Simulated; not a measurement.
## Cost against accuracy in the optics of TePb

How far do the settings move the optical read-outs of TePb?

Method: DFT, PBE, plane-wave PAW, default files, scalar-relativistic, independent-particle optical response without local fields.

Most raw output is cut from this account.

### 1. The structure

The structure is cubic, space group Fm-3m (No. 225). The conventional cell has a = 6.462 Å, b = 6.462 Å, c = 6.462 Å, α = 90.00°, β = 90.00°, γ = 90.00°. Nearest to Pb lie 6 Te at 3.23 Å. Nearest to Te lie 6 Pb at 3.23 Å. Farther neighbours and most contacts between anions are not listed.

### 2. Spectrum

With the density converged, the vertical transitions are summed over the zone.

Input file input.yaml:

```yaml
crystal:
  lattice:
    - [0.0, 3.231, 3.231]
    - [3.231, 0.0, 3.231]
    - [3.231, 3.231, 0.0]
  atoms:
    - { symbol: Pb, position: [0.0, 0.0, 0.0] }
    - { symbol: Te, position: [0.5, 0.5, 0.5] }
kpoints:
  mp_grid: { grid: [6, 6, 6] }
scf:
  occupations: { method: fixed }
hamiltonian:
  xc: pbe
  pseudopotentials: { kind: paw }
output:
  optics:
    e_range: [0, 20]
    de: 0.05
    sigma: 0.1
    nscf_kmesh: { grid: [8, 8, 8] }
    bands: { spectra_wanted_up_to: 20 }
```

The run is started by

```
$ dft run input.yaml --threads 4 --pin off --max-ram 8192MiB --backend cpu --events-out ev --progress --plain --runs-dir out
```

Run time: 24 s. Hardware: 4 threads of Arm Neoverse V2, shared host; peak memory 0.79 GiB; 93 s of CPU time.

Read-outs, printed or worked out from the files:

| Quantity | Value |
| --- | --- |
| electronic dielectric constant ε∞, mean over x, y and z (by symmetry where fewer were run) | 29.31 |
| absorption onset, first axis (α over 10⁴ cm⁻¹, or the direct gap if that lies higher) | 0.9640 eV |
| main peak of Im epsilon, first axis | 1.908 eV |
| centre of weight of the strongest loss peak in the window | 14.36 eV |
| photocurrent from vertical transitions in a film 500 nm thick on a perfect mirror (two passes), AM1.5G, no front reflection, all carriers collected | 51.02 mA/cm² |
| least direct gap on the mesh | 0.7302 eV |
| bands summed | 49 |
| spectra valid up to | 28.79 eV |
| program's estimate of the k-sum error in Im epsilon | 0.11 % |
| electrons in the f-sum | 24.41 |

The Im ε, any direction has structure finer than the step of the table below, so its rows give means over 1 eV, whole bins alone (the curve runs from 0 to 20 eV). Peaks (eV: height): 1.9: 99.1.

The Im ε, any direction by photon energy; means over each step:

photon energy (eV), Im ε, any direction and a bar:
```
        1        5.1 ##
        2       61.8 ##############################
        3       13.7 #######
        4        3.6 ##
        5        2.1 #
        6        4.0 ##
        7        4.8 ##
        8        2.2 #
        9        1.7 #
       10        1.6 #
       11        0.9 
       12        0.7 
       13        0.5 
       14        0.4 
       15        0.3 
       16        0.3 
       17        0.2 
       18        0.4 
       19        0.4
```

### 3. Spin-orbit coupling

Spin-orbit coupling splits p, d and f bands, most on heavy atoms, and doubles the states to solve for.

This step: DFT, PBE, plane-wave PAW, default files, with spin-orbit coupling, independent-particle optical response without local fields.

Changes to input.yaml since step 2:

```diff
@@ -14,3 +14,6 @@
   xc: pbe
-  pseudopotentials: { kind: paw }
+  pseudopotentials: { kind: paw_fr }
+magnetization:
+  noncollinear: true
+  spin_orbit: true
 output:
```

Wall time 4.7 min (4 threads); peak memory 1.7 GiB.

Read-outs, printed or worked out from the files:

| Item | Value |
| --- | --- |
| electronic dielectric constant ε∞, mean over x, y and z (by symmetry where fewer were run) | 63.11 |
| absorption onset, first axis (α over 10⁴ cm⁻¹, or the direct gap if that lies higher) | 0.1371 eV |
| main peak of Im epsilon, first axis | 1.742 eV |
| centre of weight of the strongest loss peak in the window | 14.28 eV |
| photocurrent from vertical transitions in a film 500 nm thick on a perfect mirror (two passes), AM1.5G, no front reflection, all carriers collected | 68.94 mA/cm² |
| least direct gap on the mesh | 0.09197 eV |
| bands summed | 97 |
| spectra valid up to | 28.75 eV |
| program's estimate of the k-sum error in Im epsilon | 0.48 % |
| electrons in the f-sum | 24.17 |

The gap is nearly closed at this step, so fixed occupations are doubtful.

The Im ε has structure finer than the step of the table below, so its rows give means over 1 eV, whole bins alone (the curve runs from 0 to 20 eV). Peaks (eV: height): base run 1.9: 99.1; spin-orbit coupling 1.8: 73.8.

The runs together. Im ε against photon energy; means over each step:

```csv
photon energy (eV),base run,spin-orbit coupling
1,5.07,34.8
2,61.8,44.7
3,13.7,11.9
4,3.64,4.48
5,2.05,2.39
6,4.03,3.73
7,4.76,5.03
8,2.23,2.41
9,1.71,1.76
10,1.58,1.46
11,0.949,0.989
12,0.695,0.754
13,0.546,0.588
14,0.389,0.400
15,0.337,0.344
16,0.260,0.292
17,0.187,0.352
18,0.428,0.333
19,0.449,0.453
```

ε∞ goes from 29.3 to 63.1, the least direct gap goes from 0.730 to 0.0920 eV, the onset goes from 0.964 to 0.137 eV and the main peak goes from 1.91 to 1.74 eV, at 12 times the base run's time.

### 4. Static response with local fields, r2SCAN

Perturbation theory gives the static response with local fields and the functional's kernel, and it needs no empty bands.

This step: DFT, r2SCAN, plane-wave PAW, default files, scalar-relativistic, static field response by perturbation theory with local fields.

input.yaml, the sections that differ from step 3:

```yaml
hamiltonian:
  xc: r2scan
  pseudopotentials: { kind: paw }
dielectric: {}
# crystal, kpoints, scf: as in step 3
# magnetization: removed
# output: removed
```

The job ended after 52 s (4 threads; peak memory 1.4 GiB).

Read-outs, printed or worked out from the files:

- electronic dielectric constant ε∞, mean over x, y and z (by symmetry where fewer were run): 24.04

ε∞ with local fields:

```
24.04  0.00  0.00
 0.00 24.04  0.00
 0.00  0.00 24.04
```

Diagonal elements. Born, by row:

| atom | Z*xx (e) | Z*yy (e) | Z*zz (e) |
| --- | --- | --- | --- |
| Pb1 | 5.8 | 5.8 | 5.8 |
| Te2 | -5.8 | -5.8 | -5.8 |

The ε∞ with local fields is isotropic, 24.04.

### 5. All-electron LAPW

An all-electron basis checks the pseudopotential approximation; it sums at mesh points, without interpolation.

This step: DFT, PBE, all-electron LAPW, scalar-relativistic, independent-particle optical response without local fields.

input.yaml, the sections that differ from step 4:

```yaml
hamiltonian:
  xc: pbe
  pseudopotentials: { kind: all_electron, lapw: {} }
output:
  optics:
    e_range: [0, 20]
    de: 0.05
    sigma: 0.1
    nscf_kmesh: { grid: [12, 12, 12] }
    bands: { spectra_wanted_up_to: 20 }
# crystal, kpoints, scf: as in step 4
# dielectric: removed
```

It took 22 s on 4 threads; peak memory 0.56 GiB; 87 s of CPU time.

Read-outs, printed or worked out from the files:

```
electronic dielectric constant ε∞, mean over x, y and z (by symmetry where fewer were run) : 29.30
centre of weight of the strongest loss peak in the window                                  : 14.47 eV
least direct gap on the mesh                                                               : 0.7290 eV
bands summed                                                                               : 71
spectra valid up to                                                                        : 32.91 eV
electrons in the f-sum                                                                     : 28.30
```

The sum runs over mesh points 0.14 Å⁻¹ apart with no interpolation, so peaks are partly noise of the mesh and static values carry its error.

The Im ε has structure finer than the step of the table below, so its rows give means over 0.5 eV, whole bins alone (the curve runs from 0 to 20 eV). Peaks (eV: height): base run 1.90: 99.1; all-electron LAPW 1.95: 125.

The runs together. Im ε against photon energy; means over each step:

```csv
photon energy (eV),base run,all-electron LAPW
0.5,0.0200,0.198
1.0,2.31,2.85
1.5,31.4,28.8
2.0,81.0,84.0
2.5,30.7,28.2
3.0,12.3,13.7
3.5,6.07,5.67
4.0,3.46,3.69
4.5,2.28,2.35
5.0,1.79,1.57
5.5,2.81,2.87
6.0,4.43,4.62
6.5,4.90,4.90
7.0,4.94,5.07
7.5,3.21,3.06
8.0,2.15,2.13
8.5,1.78,1.68
9.0,1.66,1.52
9.5,1.87,2.15
10.0,1.55,1.43
10.5,1.16,1.19
11.0,0.945,0.911
11.5,0.771,0.767
12.0,0.703,0.728
12.5,0.626,0.584
13.0,0.544,0.584
13.5,0.471,0.436
14.0,0.386,0.442
14.5,0.331,0.281
15.0,0.343,0.344
15.5,0.315,0.328
16.0,0.263,0.255
16.5,0.203,0.195
17.0,0.197,0.211
17.5,0.162,0.155
18.0,0.438,0.443
18.5,0.599,0.550
19.0,0.435,0.494
19.5,0.388,0.341
```

ε∞ stays at 29.3, the least direct gap hardly moves (0.7302 to 0.7290 eV) and the centre of weight of the strongest loss peak goes from 14.4 to 14.5 eV, at about the same cost. This run lacks the estimate for the higher bands; the summed bands alone gave 29.2 in the other. Part of this change is the error of a sum at mesh points without interpolation, not the method.

### 6. Norm-conserving files

The geometry of step 2 again, with the potentials and the cutoff changed.

Another family of potentials for the same physics.

This step: DFT, PBE, plane waves, norm-conserving files, scalar-relativistic, independent-particle optical response without local fields.

input.yaml, the sections that differ from step 5:

```yaml
hamiltonian:
  xc: pbe
  pseudopotentials: { kind: nc }
output:
  optics:
    e_range: [0, 20]
    de: 0.05
    sigma: 0.1
    nscf_kmesh: { grid: [8, 8, 8] }
    bands: { spectra_wanted_up_to: 20 }
# crystal, kpoints, scf: as in step 5
```

The cutoff isn't typed and follows the default for these files.

Elapsed: 32 s, on 4 threads; peak memory 1.1 GiB.

Numbers from this step:

```
electronic dielectric constant ε∞, mean over x, y and z (by symmetry where fewer were run)                                                          : 29.24
absorption onset, first axis (α over 10⁴ cm⁻¹, or the direct gap if that lies higher)                                                               : 0.9669 eV
main peak of Im epsilon, first axis                                                                                                                 : 1.911 eV
centre of weight of the strongest loss peak in the window                                                                                           : 14.27 eV
photocurrent from vertical transitions in a film 500 nm thick on a perfect mirror (two passes), AM1.5G, no front reflection, all carriers collected : 50.89 mA/cm²
least direct gap on the mesh                                                                                                                        : 0.7336 eV
bands summed                                                                                                                                        : 51
spectra valid up to                                                                                                                                 : 30.66 eV
program's estimate of the k-sum error in Im epsilon                                                                                                 : 0.15 %
electrons in the f-sum                                                                                                                              : 25.40
```

The Im ε has structure finer than the step of the table below, so its rows give means over 0.5 eV, whole bins alone (the curve runs from 0 to 20 eV). Peaks (eV: height): base run 1.90: 99.1; norm-conserving files 1.90: 98.9.

The runs together. Table of Im ε by photon energy; means over each step:

```
photon energy (eV)  base run  norm-conserving files
               0.5    0.0200                 0.0187
               1.0      2.31                   2.25
               1.5      31.4                   30.8
               2.0      81.0                   81.1
               2.5      30.7                   30.9
               3.0      12.3                   12.4
               3.5      6.07                   6.10
               4.0      3.46                   3.47
               4.5      2.28                   2.29
               5.0      1.79                   1.80
               5.5      2.81                   2.83
               6.0      4.43                   4.45
               6.5      4.90                   4.89
               7.0      4.94                   4.93
               7.5      3.21                   3.20
               8.0      2.15                   2.14
               8.5      1.78                   1.78
               9.0      1.66                   1.65
               9.5      1.87                   1.85
              10.0      1.55                   1.56
              10.5      1.16                   1.16
              11.0     0.945                  0.944
              11.5     0.771                  0.770
              12.0     0.703                  0.702
              12.5     0.626                  0.624
              13.0     0.544                  0.543
              13.5     0.471                  0.470
              14.0     0.386                  0.388
              14.5     0.331                  0.330
              15.0     0.343                  0.342
              15.5     0.315                  0.314
              16.0     0.263                  0.264
              16.5     0.203                  0.204
              17.0     0.197                  0.197
              17.5     0.162                  0.163
              18.0     0.438                  0.442
              18.5     0.599                  0.614
              19.0     0.435                  0.445
              19.5     0.388                  0.396
```

ε∞ goes from 29.3 to 29.2, the least direct gap goes from 0.730 to 0.734 eV, the onset goes from 0.964 to 0.967 eV and the main peak stays at 1.91 eV, at 1.3 times the base run's time.

### 7. Cost and result

Missteps, static runs and runs along another axis are left out of this table.

Times are for 4 threads of Arm Neoverse V2, shared host. The series side by side:

```
no.                                  run  electronic dielectric constant ε∞, mean over x, y and z (by symmetry where fewer were run)  least direct gap on the mesh (eV)  centre of weight of the strongest loss peak in the window (eV)     time  memory (GiB)
  1                             spectrum                                                                                       29.31                             0.7302                                                           14.36     24 s          0.79
  2                  spin-orbit coupling                                                                                       63.11                            0.09197                                                           14.28  4.7 min           1.7
  3  all-electron LAPW (k not converged)                                                                                       29.30                             0.7290                                                           14.47     22 s          0.56
  4                norm-conserving files                                                                                       29.24                             0.7336                                                           14.27     32 s           1.1
```

### 8. Results

```
electronic dielectric constant ε∞, mean over x, y and z (by symmetry where fewer were run) (independent particles)                                  : 29.3
absorption onset, first axis (α over 10⁴ cm⁻¹, or the direct gap if that lies higher)                                                               : 0.964 eV
main peak of Im epsilon, first axis                                                                                                                 : 1.91 eV
centre of weight of the strongest loss peak in the window, first axis                                                                               : 14.4 eV
photocurrent from vertical transitions in a film 500 nm thick on a perfect mirror (two passes), AM1.5G, no front reflection, all carriers collected : 51.0 mA/cm²
electronic dielectric constant ε∞, mean over x, y and z (by symmetry where fewer were run) (static response with local fields, r2SCAN)              : 24.0
```

What this shows: ε∞ moves most in “spin-orbit coupling” (+115 %). It changes by under 1 % in “all-electron LAPW” and “norm-conserving files”. The absorption coefficient passes 10⁴ cm⁻¹ at 0.96 eV, in the infrared, so it absorbs across the visible. Across the runs of step 7 the electronic dielectric constant ε∞, mean over x, y and z (by symmetry where fewer were run) runs from 29.2 (norm-conserving files) to 63.1 (spin-orbit coupling), while the wall time spans a factor of 13. In the base spectrum excitons and phonon-assisted transitions are missing, and so are local fields; PBE gaps are as a rule too small, which pulls the onset down and ε∞ up, while the missing spin-orbit coupling works the other way with such heavy atoms. In the base run ε includes the program's bounded estimate of what the bands above those summed add. Spin-orbit coupling is left out of the base run although heavy atoms are present.

[Logs are printed without paths, hosts, clocks, repeated set-up lines and the standing remarks that a program may print on its own settings, such as how far it seeks lower states.]

[Hosts, paths, dates, database ids (printed as entryN), source tags and the programs' standing remarks are cut or masked in the printed files.]
